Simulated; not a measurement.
# H_N in Be3N2 (P6_3/mmc), charge +2

One charge state (+2) of a hydrogen on a lattice site in Be3N2 (P6_3/mmc), run in a cell of 120 host atoms with 1 N taken out and 1 H put in.

Calculated with an electronic-structure code; plane-wave PAW DFT, PBEsol and r2SCAN; relaxation and single points of a defect supercell at fixed charge in a uniform background.

### 1. Set-up

The cell holds 120 atoms: 72 Be, 47 N and 1 H. Cell: a = 9.829 Å, b = 9.829 Å, c = 9.710 Å, α = 90.0°, β = 90.0°, γ = 120.0°. It derives from Be3N2 (space group P6_3/mmc). Nearest the centre at fractional (0.500, 0.500, 0.500): H112 at 0.00 Å, Be42 at 1.81 Å, Be70 at 1.81 Å, Be95 at 1.81 Å, Be94 at 1.81 Å, Be101 at 1.81 Å, Be6 at 1.81 Å, Be103 at 2.43 Å. The cell carries charge +2.

Known beforehand: the electronic dielectric constant, (4.54, 4.54, 5.47), and the static one, (11.71, 11.71, 32.82), from a response run on this crystal (DFPT, PBEsol) at that run's own cell.

The cell's shortest repeat is 9.7 Å.

### 2. Relaxation, PBEsol

Each atom starts 0.05 Å or so off its site in a random direction: a symmetric start keeps its symmetry, and would miss off-centre moves and Jahn–Teller distortions. Forces are taken at one point at (¼, ¼, ¼). The cell holds 2 electrons fewer than the neutral one, with a uniform background that keeps it neutral on the whole.

Contents of qp2.relax/input.yaml:

```yaml
crystal:
  lattice:
    - [8.51188336, 4.91433815, 0.0]
    - [-8.51188336, 4.91433815, 0.0]
    - [0.0, 0.0, 9.71005664]
  atoms:
    - { symbol: Be, position: [0.0, 0.33333333, 0.07824696] }
    - { symbol: Be, position: [0.16666667, 0.16666667, 0.07824696] }
    - { symbol: Be, position: [0.33333333, 0.0, 0.07824696] }
    - { symbol: Be, position: [0.0, 0.16666667, 0.57824696] }
    - { symbol: Be, position: [0.16666667, 0.0, 0.57824696] }
    - { symbol: Be, position: [0.33333333, 0.33333333, 0.57824696] }
    - { symbol: Be, position: [0.0, 0.16666667, 0.92175304] }
    - { symbol: Be, position: [0.16666667, 0.0, 0.92175304] }
    - { symbol: Be, position: [0.33333333, 0.33333333, 0.92175304] }
    - { symbol: Be, position: [0.0, 0.33333333, 0.42175304] }
    - { symbol: Be, position: [0.16666667, 0.16666667, 0.42175304] }
    - { symbol: Be, position: [0.33333333, 0.0, 0.42175304] }
    - { symbol: Be, position: [0.0, 0.0, 0.25] }
    - { symbol: Be, position: [0.16666667, 0.33333333, 0.25] }
    - { symbol: Be, position: [0.33333333, 0.16666667, 0.25] }
    - { symbol: Be, position: [0.0, 0.0, 0.75] }
    - { symbol: Be, position: [0.16666667, 0.33333333, 0.75] }
    - { symbol: Be, position: [0.33333333, 0.16666667, 0.75] }
    - { symbol: "N", position: [0.0, 0.0, 0.0] }
    - { symbol: "N", position: [0.16666667, 0.33333333, 0.0] }
    - { symbol: "N", position: [0.33333333, 0.16666667, 0.0] }
    - { symbol: "N", position: [0.0, 0.0, 0.5] }
    - { symbol: "N", position: [0.16666667, 0.33333333, 0.5] }
    - { symbol: "N", position: [0.33333333, 0.16666667, 0.5] }
    - { symbol: "N", position: [0.0, 0.33333333, 0.25] }
    - { symbol: "N", position: [0.16666667, 0.16666667, 0.25] }
    - { symbol: "N", position: [0.33333333, 0.0, 0.25] }
    - { symbol: "N", position: [0.0, 0.16666667, 0.75] }
    - { symbol: "N", position: [0.16666667, 0.0, 0.75] }
    - { symbol: "N", position: [0.33333333, 0.33333333, 0.75] }
    - { symbol: Be, position: [0.0, 0.83333333, 0.07824696] }
    - { symbol: Be, position: [0.16666667, 0.66666667, 0.07824696] }
    - { symbol: Be, position: [0.33333333, 0.5, 0.07824696] }
    - { symbol: Be, position: [0.0, 0.66666667, 0.57824696] }
    - { symbol: Be, position: [0.16666667, 0.5, 0.57824696] }
    - { symbol: Be, position: [0.33333333, 0.83333333, 0.57824696] }
    - { symbol: Be, position: [0.0, 0.66666667, 0.92175304] }
    - { symbol: Be, position: [0.16666667, 0.5, 0.92175304] }
    - { symbol: Be, position: [0.33333333, 0.83333333, 0.92175304] }
    - { symbol: Be, position: [0.0, 0.83333333, 0.42175304] }
    - { symbol: Be, position: [0.16666667, 0.66666667, 0.42175304] }
    - { symbol: Be, position: [0.33333333, 0.5, 0.42175304] }
    - { symbol: Be, position: [0.0, 0.5, 0.25] }
    - { symbol: Be, position: [0.16666667, 0.83333333, 0.25] }
    - { symbol: Be, position: [0.33333333, 0.66666667, 0.25] }
    - { symbol: Be, position: [0.0, 0.5, 0.75] }
    - { symbol: Be, position: [0.16666667, 0.83333333, 0.75] }
    - { symbol: Be, position: [0.33333333, 0.66666667, 0.75] }
    - { symbol: "N", position: [0.0, 0.5, 0.0] }
    - { symbol: "N", position: [0.16666667, 0.83333333, 0.0] }
    - { symbol: "N", position: [0.33333333, 0.66666667, 0.0] }
    - { symbol: "N", position: [0.0, 0.5, 0.5] }
    - { symbol: "N", position: [0.16666667, 0.83333333, 0.5] }
    - { symbol: "N", position: [0.33333333, 0.66666667, 0.5] }
    - { symbol: "N", position: [0.0, 0.83333333, 0.25] }
    - { symbol: "N", position: [0.16666667, 0.66666667, 0.25] }
    - { symbol: "N", position: [0.33333333, 0.5, 0.25] }
    - { symbol: "N", position: [0.0, 0.66666667, 0.75] }
    - { symbol: "N", position: [0.16666667, 0.5, 0.75] }
    - { symbol: "N", position: [0.33333333, 0.83333333, 0.75] }
    - { symbol: Be, position: [0.5, 0.33333333, 0.07824696] }
    - { symbol: Be, position: [0.66666667, 0.16666667, 0.07824696] }
    - { symbol: Be, position: [0.83333333, 0.0, 0.07824696] }
    - { symbol: Be, position: [0.5, 0.16666667, 0.57824696] }
    - { symbol: Be, position: [0.66666667, 0.0, 0.57824696] }
    - { symbol: Be, position: [0.83333333, 0.33333333, 0.57824696] }
    - { symbol: Be, position: [0.5, 0.16666667, 0.92175304] }
    - { symbol: Be, position: [0.66666667, 0.0, 0.92175304] }
    - { symbol: Be, position: [0.83333333, 0.33333333, 0.92175304] }
    - { symbol: Be, position: [0.5, 0.33333333, 0.42175304] }
    - { symbol: Be, position: [0.66666667, 0.16666667, 0.42175304] }
    - { symbol: Be, position: [0.83333333, 0.0, 0.42175304] }
    - { symbol: Be, position: [0.5, 0.0, 0.25] }
    - { symbol: Be, position: [0.66666667, 0.33333333, 0.25] }
    - { symbol: Be, position: [0.83333333, 0.16666667, 0.25] }
    - { symbol: Be, position: [0.5, 0.0, 0.75] }
    - { symbol: Be, position: [0.66666667, 0.33333333, 0.75] }
    - { symbol: Be, position: [0.83333333, 0.16666667, 0.75] }
    - { symbol: "N", position: [0.5, 0.0, 0.0] }
    - { symbol: "N", position: [0.66666667, 0.33333333, 0.0] }
    - { symbol: "N", position: [0.83333333, 0.16666667, 0.0] }
    - { symbol: "N", position: [0.5, 0.0, 0.5] }
    - { symbol: "N", position: [0.66666667, 0.33333333, 0.5] }
    - { symbol: "N", position: [0.83333333, 0.16666667, 0.5] }
    - { symbol: "N", position: [0.5, 0.33333333, 0.25] }
    - { symbol: "N", position: [0.66666667, 0.16666667, 0.25] }
    - { symbol: "N", position: [0.83333333, 0.0, 0.25] }
    - { symbol: "N", position: [0.5, 0.16666667, 0.75] }
    - { symbol: "N", position: [0.66666667, 0.0, 0.75] }
    - { symbol: "N", position: [0.83333333, 0.33333333, 0.75] }
    - { symbol: Be, position: [0.5, 0.83333333, 0.07824696] }
    - { symbol: Be, position: [0.66666667, 0.66666667, 0.07824696] }
    - { symbol: Be, position: [0.83333333, 0.5, 0.07824696] }
    - { symbol: Be, position: [0.5, 0.66666667, 0.57824696] }
    - { symbol: Be, position: [0.66666667, 0.5, 0.57824696] }
    - { symbol: Be, position: [0.83333333, 0.83333333, 0.57824696] }
    - { symbol: Be, position: [0.5, 0.66666667, 0.92175304] }
    - { symbol: Be, position: [0.66666667, 0.5, 0.92175304] }
    - { symbol: Be, position: [0.83333333, 0.83333333, 0.92175304] }
    - { symbol: Be, position: [0.5, 0.83333333, 0.42175304] }
    - { symbol: Be, position: [0.66666667, 0.66666667, 0.42175304] }
    - { symbol: Be, position: [0.83333333, 0.5, 0.42175304] }
    - { symbol: Be, position: [0.5, 0.5, 0.25] }
    - { symbol: Be, position: [0.66666667, 0.83333333, 0.25] }
    - { symbol: Be, position: [0.83333333, 0.66666667, 0.25] }
    - { symbol: Be, position: [0.5, 0.5, 0.75] }
    - { symbol: Be, position: [0.66666667, 0.83333333, 0.75] }
    - { symbol: Be, position: [0.83333333, 0.66666667, 0.75] }
    - { symbol: "N", position: [0.5, 0.5, 0.0] }
    - { symbol: "N", position: [0.66666667, 0.83333333, 0.0] }
    - { symbol: "N", position: [0.83333333, 0.66666667, 0.0] }
    - { symbol: H, position: [0.5, 0.5, 0.5] }
    - { symbol: "N", position: [0.66666667, 0.83333333, 0.5] }
    - { symbol: "N", position: [0.83333333, 0.66666667, 0.5] }
    - { symbol: "N", position: [0.5, 0.83333333, 0.25] }
    - { symbol: "N", position: [0.66666667, 0.66666667, 0.25] }
    - { symbol: "N", position: [0.83333333, 0.5, 0.25] }
    - { symbol: "N", position: [0.5, 0.66666667, 0.75] }
    - { symbol: "N", position: [0.66666667, 0.5, 0.75] }
    - { symbol: "N", position: [0.83333333, 0.83333333, 0.75] }
  host:
    repeats: [2, 2, 1]
    atoms:
      - { symbol: Be, position: [0.0, 0.66666667, 0.07824696] }
      - { symbol: Be, position: [0.33333333, 0.33333333, 0.07824696] }
      # ... 28 more atoms of the perfect host
total_charge: 2
basis:
  ecutwfc: 420
  xc_grid: 2
hamiltonian:
  xc: pbesol
kpoints:
  mp_grid: { grid: [1, 1, 1], shift: [0.25, 0.25, 0.25] }
scf:
  occupations: { method: fixed }
  max_iter: 100
output:
  forces: true
  charged_corrections:
    epsilon: [4.54, 4.54, 5.47]
    static_epsilon: [11.71, 11.71, 32.82]
    defect_position: [0.5, 0.5, 0.5]
relax:
  f_tol: 0.02
  max_steps: 80
  random_displacement: { amplitude: 0.05, seed: 9433 }
checkpoint:
  write: "../qp2.relax.run"
  compress: false
  write_wavefunctions: true
  write_every: 100000
```

Run with:

```
$ dft run input.yaml --threads 4 --pin off --max-ram 7536MiB --backend cpu --events-out ev --progress --plain --runs-dir out
```

Numbers of over 12 decimals in the logs are rounded to 6 here.

Output:

```text
[... repeated set-up lines and file paths are left out, and long positions are rounded to six places ...]
Engine: dft, aarch64-unknown-linux-gnu
Pseudopotentials: kind: paw
Pseudopotential: Be, paw, valence charge 2, recommended cutoff 420 eV (normal), Be.paw
Pseudopotential: N, paw, valence charge 5, recommended cutoff 420 eV (normal), N.paw
Pseudopotential: H, paw, valence charge 1, recommended cutoff 420 eV (normal), H.paw
Functional definition: PBEsol
  exchange = pbesol_x
  correlation = pbesol_c
Crystal: 120 atoms, lattice volume = 812.349 Å³
Basis set: ecut = 420 eV, 15933 PW (Γ), exchange–correlation on 144×144×144 points (8 copies of the dense FFT grid, shifted against one another)
Bands: 309, of which v1, the nominal top of the filled ones, is band 189 counted from 1 (188 counted from 0)
Symmetry: 1 space group operations
k-points: 1
Non-local potential: Be, projectors of the file, l = 0: 2, l = 1: 2, l = 2: 1
Non-local potential: N, projectors of the file, l = 0: 2, l = 1: 2, l = 2: 1
Non-local potential: H, projectors of the file, l = 0: 2, l = 1: 1
PAW form: soft (Blöchl's): semilocal exchange-correlation on the pseudo side does not see the compensation charge
PAW frozen core: Be, regenerated for the run's functional, and the local potential with it (the file was generated under x = pbe(κ = 0.804, μ = 0.219515), c = pbe(β = 0.066725))
PAW frozen core: N, regenerated for the run's functional, and the local potential with it (the file was generated under x = pbe(κ = 0.804, μ = 0.219515), c = pbe(β = 0.066725))
PAW one-centre angular grid: Be, 110 points (default); XC on 64 Gauss nodes
PAW one-centre angular grid: N, 110 points (default); XC on 64 Gauss nodes
PAW one-centre angular grid: H, 110 points (default); XC on 64 Gauss nodes
Initial density: superposition of atomic densities (neutral atoms scaled as one to the charged cell's electrons: chi_scale 0, normalization atom), corrected by the library's trained network
Initial wavefunctions: pseudopotential atomic-orbital guess
Functional: x = pbesol(κ = 0.804, μ = 0.123457), c = pbesol(β = 0.046)
SCF iter   1: F=—  HF=-24454.332783 eV  |F-HF|=—  |Δ(HF+E_count)|=         —  Δρ=5.56e-3  dr2=1.78e0  ethr=1.77e-3  ⟨swp⟩=6.0  Hψ=1138  notcnv=0  defer=118
preconditioner: auto → Resta (q_TF=auto, 2.402 Å⁻¹)  ε∞=3.7  [insulator: Δε(μ)=2.623 eV  Ē_g=15.382 eV  n_scr=198 (ndim 8)  ℏωp=25.3 eV  f_vac=0.000  ε∞_Penn≈3.7]
SCF iter   2: F=—  HF=-24453.948422 eV  |F-HF|=—  |Δ(HF+E_count)|=   3.84e-1  Δρ=3.04e-3  dr2=2.46e-1  ethr=4.70e-4  ⟨swp⟩=2.0  Hψ=319  notcnv=0  defer=118
SCF iter   3: F=—  HF=-24453.881564 eV  |F-HF|=—  |Δ(HF+E_count)|=   6.69e-2  Δρ=1.30e-3  dr2=1.29e-2  ethr=6.51e-5  ⟨swp⟩=3.0  Hψ=341  notcnv=0  defer=118
SCF iter   4: F=—  HF=-24453.878222 eV  |F-HF|=—  |Δ(HF+E_count)|=   3.34e-3  Δρ=6.99e-4  dr2=3.78e-3  ethr=3.43e-6  ⟨swp⟩=2.0  Hψ=386  notcnv=0  defer=118
SCF iter   5: F=—  HF=-24453.877379 eV  |F-HF|=—  |Δ(HF+E_count)|=   8.43e-4  Δρ=1.02e-4  dr2=1.05e-4  ethr=9.99e-7  ⟨swp⟩=2.0  Hψ=452  notcnv=0  defer=118
SCF iter   6: F=—  HF=-24453.877369 eV  |F-HF|=—  |Δ(HF+E_count)|=   1.02e-5  Δρ=4.38e-5  dr2=1.90e-5  ethr=2.79e-8  ⟨swp⟩=2.0  Hψ=384  notcnv=0  defer=118
SCF iter   7: F=-24453.877364 eV  HF=-24453.877365 eV  |F-HF|=1.71e-6  |Δ(HF+E_count)|=   3.34e-6  Δρ=1.11e-5  dr2=2.32e-6  ethr=2.65e-9  ⟨swp⟩=3.0  Hψ=691  notcnv=0
SCF 1 converged in 7 iterations: F = -24453.877364 eV  dr2 = 2.32e-6
  greatest PAW one-centre occupation: 0.790 electrons in one spin orbital (limit 2), on the N atom at site 29 (counted from 0), in its partial waves of l = 0
relax step   1: F+E_penalty+E_count = -24453.87736359 eV  Δ(F+E_penalty+E_count) = +0.000e0 eV  max|allowed force component| = 2.922e0 eV/Å  Δτ_max = 0.0000 Å  (7 SCF iters, dr2 threshold 1.00e-5 eV, accepted)
[... the SCF cycles and remarks between the steps are left out from here to the last step ...]
relax step   2: F+E_penalty+E_count = -24457.53674462 eV  Δ(F+E_penalty+E_count) = -3.659e0 eV  max|allowed force component| = 1.765e0 eV/Å  Δτ_max = 0.1609 Å  (6 SCF iters, dr2 threshold 1.00e-4 eV, accepted)
relax step   3: F+E_penalty+E_count = -24458.89439694 eV  Δ(F+E_penalty+E_count) = -1.358e0 eV  max|allowed force component| = 3.207e-1 eV/Å  Δτ_max = 0.1276 Å  (6 SCF iters, dr2 threshold 1.00e-4 eV, accepted)
relax step   4: F+E_penalty+E_count = -24458.91758527 eV  Δ(F+E_penalty+E_count) = -2.319e-2 eV  max|allowed force component| = 6.592e-2 eV/Å  Δτ_max = 0.0176 Å  (5 SCF iters, dr2 threshold 6.43e-6 eV, accepted)
relax step   5: F+E_penalty+E_count = -24458.91960343 eV  Δ(F+E_penalty+E_count) = -2.018e-3 eV  max|allowed force component| = 2.781e-2 eV/Å  Δτ_max = 0.0069 Å  (5 SCF iters, accepted)
SCF iter   1: F=—  HF=-24458.919003 eV  |F-HF|=—  |Δ(HF+E_count)|=         —  Δρ=1.71e-4  dr2=3.15e-4  ethr=1.75e-6  ⟨swp⟩=4.0  Hψ=572  notcnv=0  defer=118
SCF iter   2: F=—  HF=-24458.918913 eV  |F-HF|=—  |Δ(HF+E_count)|=   9.06e-5  Δρ=8.37e-5  dr2=6.61e-5  ethr=8.33e-8  ⟨swp⟩=2.0  Hψ=457  notcnv=0  defer=115
SCF iter   3: F=—  HF=-24458.920216 eV  |F-HF|=—  |Δ(HF+E_count)|=   1.30e-3  Δρ=2.67e-5  dr2=6.34e-6  ethr=1.75e-8  ⟨swp⟩=2.0  Hψ=336  notcnv=0  defer=115
SCF iter   4: F=—  HF=-24458.920215 eV  |F-HF|=—  |Δ(HF+E_count)|=   1.62e-6  Δρ=6.75e-6  dr2=3.30e-7  ethr=1.68e-9  ⟨swp⟩=2.0  Hψ=382  notcnv=0  defer=115
SCF iter   5: F=-24458.920215 eV  HF=-24458.920215 eV  |F-HF|=6.71e-9  |Δ(HF+E_count)|=   7.45e-8  Δρ=1.39e-6  dr2=1.31e-8  ethr=2.65e-11  ⟨swp⟩=3.0  Hψ=691  notcnv=0
SCF 6 converged in 5 iterations: F = -24458.920215 eV  dr2 = 1.31e-8
relax step   6: F+E_penalty+E_count = -24458.92021462 eV  Δ(F+E_penalty+E_count) = -6.112e-4 eV  max|allowed force component| = 1.946e-2 eV/Å  Δτ_max = 0.0044 Å  (5 SCF iters, accepted)
NSCF: frozen V_eff on 1 k-points
the band table was solved once a step of the walk had ended and its energy, with any forces and stress, was formed, with the checks that follow a solve (1652 applications of the Hamiltonian). They found nothing against the state; [...]
SCF converged after 5 iterations
Free energy (F): -24458.920215 eV
Harris-Foulkes:  -24458.920215 eV  (|F-HF|=6.71e-9)
Internal energy: -24458.920215 eV  (E = F + TS)
E sigma→0 (E₀):  -24458.920215 eV
Fermi energy:    7.554548 eV
--- Per-component energies (eV) ---
  E_band       = 630.545865
  E_kinetic    = 7819.718187
  E_local      = -9820.578796  (includes V_loc(G=0)·N_el)
  E_nonlocal   = 2473.995417
  E_hartree    = 3161.074849
  E_xc         = -4264.819502
  E_vxc        = -5142.922068  (∫ρ·V_xc dr)
  E_paw        = -9897.761481  (= ΣΔE_a)
  E_vpaw       = -1021.818462  (= ΣTr[D̂ρ^β])
  E_aug_tail   = 0.003457  (compensation charges beyond the density's cutoff)
  E_ewald      = -13932.559246
  E_core_change = 2.006900  (= ΣΔE_core)
  E_smearing   = -0.000000  (= −TS)
  E_closure    = -0.000000  (closes the sum)
  E_deformation_potential = 37.178929  (in the stress; not in F)
  Σ components = -24458.920215   (vs F -24458.920215, Δ=0.00e0)
--- Forces (eV/Å), atoms counted from 1 ---
  atom   1  Be     0.00523783     0.00309043     0.00230194
  atom   2  Be    -0.00378204    -0.00170438     0.00111452
  [... 3 atoms left out ...]
  atom   6  Be     0.00057540    -0.00110423     0.00113112
  [... 35 atoms left out ...]
  atom  42  Be    -0.00460987    -0.00205799     0.00069304
  [... 27 atoms left out ...]
  atom  70  Be     0.00299805    -0.00382284     0.00417386
  [... 12 atoms left out ...]
  atom  83  N      0.00526543     0.00051668    -0.00046160
  [... 10 atoms left out ...]
  atom  94  Be    -0.00302344     0.00000412    -0.00124746
  atom  95  Be    -0.00090824    -0.00370504    -0.00414625
  [... 5 atoms left out ...]
  atom 101  Be     0.00168373     0.00420939     0.00070611
  [... 1 atom left out ...]
  atom 103  Be    -0.00218361     0.00098195    -0.00654071
  [... 2 atoms left out ...]
  atom 106  Be     0.00005583    -0.00119052     0.00625631
  [... 5 atoms left out ...]
  atom 112  H      0.00025110     0.00052350    -0.00445846
  [... 8 atoms left out ...]
  max |Σ_I F_I| component: 1.04e-5 eV/Å
--- Charged-cell corrections in eV (Makov–Payne, q = +2.000 e, ε = [11.710, 11.710, 32.820]) ---
  F (periodic)     = -24458.920215  (uncorrected; the corrections below are reported, never added to it)
  E_corr1          = +0.497151  (monopole, q²α_M/2ε̄L, of the cell on which ε is isotropic)
  F Makov-Payne    = -24458.423063  (F + E_corr1; no measured alignment; for a localised charge, not one spread in a band: unchecked)
  no potential alignment in this run, which stands beside a crystal: run the host's input off dft write-host-input, and read the two finished runs by dft place-levels (neither reads a slab, a wire or a sheet, whose cell leaves a vacuum)
--- Band table (eV) ---
  k-point 0: bands = ["-8.2452", "-7.9801", "-7.9731", "-7.8821", [... 301 left out ...] "19.4096", "19.4601", "19.4741", "19.4761"]
--- Relaxed structure (6 steps of the walk, 6 accepted, 0 SCFs on fresh bases) ---
  F+E_penalty+E_count = -24458.92021462 eV   max|allowed force component| = 1.946e-2 eV/Å
  atoms:
    - { symbol: Be, position: [-0.000911, 0.333122, 0.077899] }
    - { symbol: Be, position: [0.165711, 0.165295, 0.076434] }
    [... 3 atoms left out ...]
    - { symbol: Be, position: [0.310584, 0.310399, 0.584099] }
    [... 35 atoms left out ...]
    - { symbol: Be, position: [0.310815, 0.500040, 0.415929] }
    [... 27 atoms left out ...]
    - { symbol: Be, position: [0.500523, 0.311394, 0.416289] }
    [... 12 atoms left out ...]
    - { symbol: N, position: [0.665626, 0.334958, 0.500230] }
    [... 10 atoms left out ...]
    - { symbol: Be, position: [0.500413, 0.689489, 0.584179] }
    - { symbol: Be, position: [0.689494, 0.500467, 0.583964] }
    [... 5 atoms left out ...]
    - { symbol: Be, position: [0.689661, 0.689486, 0.415812] }
    [... 1 atom left out ...]
    - { symbol: Be, position: [0.500274, 0.500108, 0.245915] }
    [... 2 atoms left out ...]
    - { symbol: Be, position: [0.500241, 0.500066, 0.753810] }
    [... 5 atoms left out ...]
    - { symbol: H, position: [0.500800, 0.499746, 0.500219] }
    [... 8 atoms left out ...]
```

The job ended after 65 s (4 threads of Arm Neoverse V2, shared host; peak memory 1.7 GiB).

Step by step:

```tsv
step	energy less that of the first step (eV)	largest force component (eV/Å)
1	0.0000	2.9216
2	-3.6594	1.7647
3	-5.0170	0.3207
4	-5.0402	0.0659
5	-5.0422	0.0278
6	-5.0429	0.0195
```

The atoms that moved most (Å, from the sites as typed, ahead of the random displacement, the mean shift of all atoms taken out):

```tsv
atom	dx	dy	dz	length
Be6	0.000	-0.226	0.057	0.233
Be101	0.000	0.224	-0.058	0.231
Be42	-0.194	-0.112	-0.057	0.231
Be94	-0.192	0.113	0.058	0.230
Be95	0.189	0.113	0.055	0.227
Be70	0.190	-0.107	-0.053	0.224
Be108	-0.007	0.014	0.074	0.075
Be107	0.007	0.014	0.073	0.075
```

The largest force component ends at 0.0195 eV/Å, within the tolerance of 0.02 eV/Å. The energy fell by 5.04 eV, counted from the randomly displaced start.

Neighbours of H112 at the end:

```tsv
atom	distance (Å)
Be70	2.021
Be95	2.022
Be101	2.033
Be6	2.035
Be94	2.037
Be42	2.040
Be106	2.462
Be103	2.469
```

(Continued in part 2 of 2.)

[Logs are printed without paths, hosts, clocks, repeated set-up lines and the standing remarks that a program may print on its own settings, such as how far it seeks lower states.]

[Hosts, paths, dates, database ids (printed as entryN), source tags and the programs' standing remarks are cut or masked in the printed files.]

[A defect's name tells the site on which it was built; relaxed atoms can leave that site.]

[For some hosts the program warned that the k-mesh of the response run may be too coarse for force constants and the static dielectric constant; such warnings are not shown here.]
